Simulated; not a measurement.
# Magnetic state of KNiF3 from several starts, part 2 of 2

Does KNiF3 prefer parallel or opposed moments?

Plane-wave spin-polarised DFT; first run at LDA with U = 4.8 eV on Ni d; each input names its own settings.

So far, largest site moment (μB): step 2 (order 1, typed as ferro +) 1.73; step 3 (run 2 (antiferro q=(1/2,1/2,1/2) +−)) 1.67; step 4 (run 3 (antiferro q=(0,1/2,1/2) +−)) 1.69.

The database entry behind the starting cell differs from later determinations by our own check (about 0.35 % short), so it need not match the best structure at ambient conditions.

### Step 5. Run 4 (antiferro q=(0,0,1/2) +−)

Level of this step: LDA with U = 4.8 eV on Ni d; plane-wave spin-polarised DFT, collinear, default PAW files, self-consistent single point.

The density is converged from the given moments; the state reached depends on that start.

To compare like with like, the orbital state of the lowest run so far is carried over.

This order needs a doubled cell of 10 atoms.

This run holds the same structure in another cell (b 8.000 → 4.000 Å, c 5.657 → 8.000 Å, α 45.0 → 90.0°).

File input.yaml:

```yaml
crystal:
  lattice:
    - [4.0, 0.0, 0.0]
    - [0.0, 4.0, 0.0]
    - [0.0, 0.0, 8.0]
  atoms:
    - { symbol: K, position: [0.0, 0.0, 0.0] }
    - { symbol: K, position: [0.0, 0.0, 0.5] }
    - { symbol: Ni, position: [0.5, 0.5, 0.25], spin: 2.0 }
    - { symbol: Ni, position: [0.5, 0.5, 0.75], spin: -2.0 }
    - { symbol: F, position: [0.5, 0.5, 0.0] }
    - { symbol: F, position: [0.5, 0.5, 0.5] }
    - { symbol: F, position: [0.0, 0.5, 0.25] }
    - { symbol: F, position: [0.0, 0.5, 0.75] }
    - { symbol: F, position: [0.5, 0.0, 0.25] }
    - { symbol: F, position: [0.5, 0.0, 0.75] }
magnetization:
  spin_polarized: true
kpoints:
  mp_grid: { grid: [8, 8, 4] }
hamiltonian:
  xc: lda
  hubbard:
    occupation_matrices:
      a1_more:
        matrix:
          - [0.9934, 0.0, 0.0, 0.0, 0.0]
          - [0.0, 0.998, 0.0, 0.0, 0.0]
          - [0.0, 0.0, 0.998, 0.0, 0.0]
          - [0.0, 0.0, 0.0, 0.9934, 0.0]
          - [0.0, 0.0, 0.0, 0.0, 0.998]
      a1_less:
        matrix:
          - [0.1479, 0.0, 0.0, 0.0, 0.0]
          - [0.0, 0.9979, 0.0, 0.0, 0.0]
          - [0.0, 0.0, 0.9979, 0.0, 0.0]
          - [0.0, 0.0, 0.0, 0.1479, 0.0]
          - [0.0, 0.0, 0.0, 0.0, 0.9979]
    sites:
      - { site: 2, l: d, u_eff: 4.8, starting_ns: [{ spin: up, occupation_matrix: a1_more }, { spin: down, occupation_matrix: a1_less }] }
      - { site: 3, l: d, u_eff: 4.8, starting_ns: [{ spin: up, occupation_matrix: a1_less }, { spin: down, occupation_matrix: a1_more }] }
    projectors: ortho-atomic
scf:
  occupations: { method: fermi_dirac, width: 0.02 }
  lower_state_search: "off"
checkpoint:
  write: ground.run
  compress: false
  write_wavefunctions: false
  write_every: 100000
```

On the command line:

```
dft run input.yaml --threads 4 --pin off --max-ram 8192MiB --backend cpu --events-out ev --progress --plain --runs-dir out
```

Numbers of over 12 decimals in the logs are rounded to 6 here.

The log of the run:

```text
[...]
Crystal: 10 atoms, lattice volume = 128.000 Å³
Basis set: ecut = 420 eV, 2475 PW (Γ)
Bands: 60, of which v1, the nominal top of the filled ones, is band 48 counted from 1 (47 counted from 0)
Symmetry: 16 space group operations
[...]
k-points: 45 of 256
[...]
Starting moments: Σ|m| = 4 μB on 2 of 10 sites
[...]
Free energy (F): -19304.908929 eV
[...]
Internal energy: -19304.908929 eV  (E = F + TS)
E sigma→0 (E₀):  -19304.908929 eV
Fermi energy:    6.425505 eV
[...]
--- Specified on-site occupations, and those of the state reported ---
  electrons in the specified blocks: 16.5406 specified, 16.5042 found
[...]
Occupation matrices written to <dir>
[key lines of the parts left out:]
SCF converged after 15 iterations
Magnetization: 0.0000 μB (48.0000 up, 48.0000 down)
```

Run time: 10 s. Hardware: 4 threads of Arm Neoverse V2, shared host; peak memory 0.84 GiB; 40 s of CPU time.

The run ends antiferromagnetic, with moments up to 1.71 μB, 7.73 meV an atom below the first run in free energy.

### Step 6. Order 5, typed as ferro +

An open shell under U can end in several orbital states, so this order is run again from the occupation matrices of the lowest run so far.

File input.yaml:

```yaml
crystal:
  lattice:
    - [4.0, 0.0, 0.0]
    - [0.0, 4.0, 0.0]
    - [0.0, 0.0, 4.0]
  atoms:
    - { symbol: K, position: [0.0, 0.0, 0.0] }
    - { symbol: Ni, position: [0.5, 0.5, 0.5], spin: 2.0 }
    - { symbol: F, position: [0.5, 0.5, 0.0] }
    - { symbol: F, position: [0.0, 0.5, 0.5] }
    - { symbol: F, position: [0.5, 0.0, 0.5] }
magnetization:
  spin_polarized: true
kpoints:
  mp_grid: { grid: [8, 8, 8] }
hamiltonian:
  xc: lda
  hubbard:
    occupation_matrices:
      a1_more:
        matrix:
          - [0.9934, 0.0, 0.0, 0.0, 0.0]
          - [0.0, 0.998, 0.0, 0.0, 0.0]
          - [0.0, 0.0, 0.998, 0.0, 0.0]
          - [0.0, 0.0, 0.0, 0.9934, 0.0]
          - [0.0, 0.0, 0.0, 0.0, 0.998]
      a1_less:
        matrix:
          - [0.1479, 0.0, 0.0, 0.0, 0.0]
          - [0.0, 0.9979, 0.0, 0.0, 0.0]
          - [0.0, 0.0, 0.9979, 0.0, 0.0]
          - [0.0, 0.0, 0.0, 0.1479, 0.0]
          - [0.0, 0.0, 0.0, 0.0, 0.9979]
    sites:
      - { site: 1, l: d, u_eff: 4.8, starting_ns: [{ spin: up, occupation_matrix: a1_more }, { spin: down, occupation_matrix: a1_less }] }
    projectors: ortho-atomic
scf:
  occupations: { method: fermi_dirac, width: 0.02 }
  lower_state_search: "off"
checkpoint:
  write: ground.run
  compress: false
  write_wavefunctions: false
  write_every: 100000
```

The log of the run:

```text
[...]
Crystal: 5 atoms, lattice volume = 64.000 Å³
Basis set: ecut = 420 eV, 1237 PW (Γ)
Bands: 30, of which v1, the nominal top of the filled ones, is band 24 counted from 1 (23 counted from 0)
Symmetry: 48 space group operations
[...]
k-points: 35 of 512
[...]
Starting moments: Σ|m| = 2 μB on 1 of 5 sites
[...]
Free energy (F): -9652.415801 eV
[...]
Internal energy: -9652.415801 eV  (E = F + TS)
E sigma→0 (E₀):  -9652.415801 eV
Fermi energy:    6.391062 eV
[...]
--- Specified on-site occupations, and those of the state reported ---
  electrons in the specified blocks: 8.2703 specified, 8.2400 found
[...]
Occupation matrices written to <dir>
[key lines of the parts left out:]
SCF converged after 14 iterations
Magnetization: 2.0000 μB (25.0000 up, 23.0000 down)
```

Elapsed: 3 s, on 4 threads; peak memory 0.41 GiB.

The run ends ferromagnetic, with moments up to 1.73 μB.

It ends on the same state as the earlier run of this order.

### Step 7. Ranking

Lowest of the starts tried; no proof of the ground state. Ranking, by row:

```csv
typed order,final state,order kept,energy over the lowest (meV an atom),energy (meV a magnetic atom),largest moment (μB),net moment (μB a cell),atoms
"antiferro q=(1/2,1/2,1/2) +-",antiferromagnetic,yes,0,0,1.673,0,10
"antiferro q=(0,1/2,1/2) +-",antiferromagnetic,yes,6.621,33.1,1.691,0,10
"antiferro q=(0,0,1/2) +-",antiferromagnetic,yes,13.82,69.12,1.71,0,10
ferro +,ferromagnetic,yes,21.56,107.8,1.73,2,5
```

### Step 8. Do the couplings give these energies?

Couplings from a run on the lowest state (constrained moments), the nearest shells, then any above a tenth of the largest J:

```csv
pair,distance (Å),mean J (meV),range within the shell (meV)
Ni–Ni,4.00,-8.21,0
Ni–Ni,5.66,-0.147,0
Ni–Ni,6.93,-0.00432,0
Ni–Ni,8.00,0.149,0
Ni–Ni,8.94,0.00193,0
Ni–Ni,9.80,-1.0e-5,0
```

With E = −Σ J e·e over ordered pairs, summed pair by pair out to 11.31 Å, the orders cost (meV a magnetic atom):

```csv
typed order,self-consistent,from the couplings
"antiferro q=(1/2,1/2,1/2) +-",0.0,0.0
"antiferro q=(0,1/2,1/2) +-",33.1,30.5
"antiferro q=(0,0,1/2) +-",69.1,63.3
ferro +,107.8,98.5
```

### Step 9. What came out

```
lowest state found                : antiferromagnetic (typed antiferro q=(1/2,1/2,1/2) +−)
largest site moment in that state : 1.67 μB
net moment a cell in that state   : 0 μB
next state                        : antiferromagnetic, 33.1 meV a magnetic atom higher
```

What this shows: Of the runs that finished, the antiferromagnetic state from the start «antiferro q=(1/2,1/2,1/2) +−» lies lowest, with moments up to 1.67 μB, 33 meV a magnetic atom below the next, another antiferromagnetic state. The moments on Ni change by no more than 4 % between the orders, so they keep their size. The couplings rank the orders as the self-consistent runs do; the largest miss is 9.25 meV, on an order at 108 meV.

To bear in mind: Only 4 distinct end states were reached, which is no proof of the ground state: further patterns and wavevectors are not in the ranking. The cell is a database entry; whether it is the phase that this substance takes at low temperature was not checked, so the results belong to this structure alone. The program's own search for lower states was off in the run that this rests on.

[Logs and program files are shortened in this print: banners, set-up blocks, solver, clock and traceback lines can be left out without a mark of their own.]

[Logs are printed without paths, hosts, clocks, repeated set-up lines and the standing remarks that a program may print on its own settings, such as how far it seeks lower states.]

[Hosts, paths, dates, database ids (printed as entryN), source tags and the programs' standing remarks are cut or masked in the printed files.]

[Where a cell is said to come from a database of computed structures, the database is the Materials Project.]
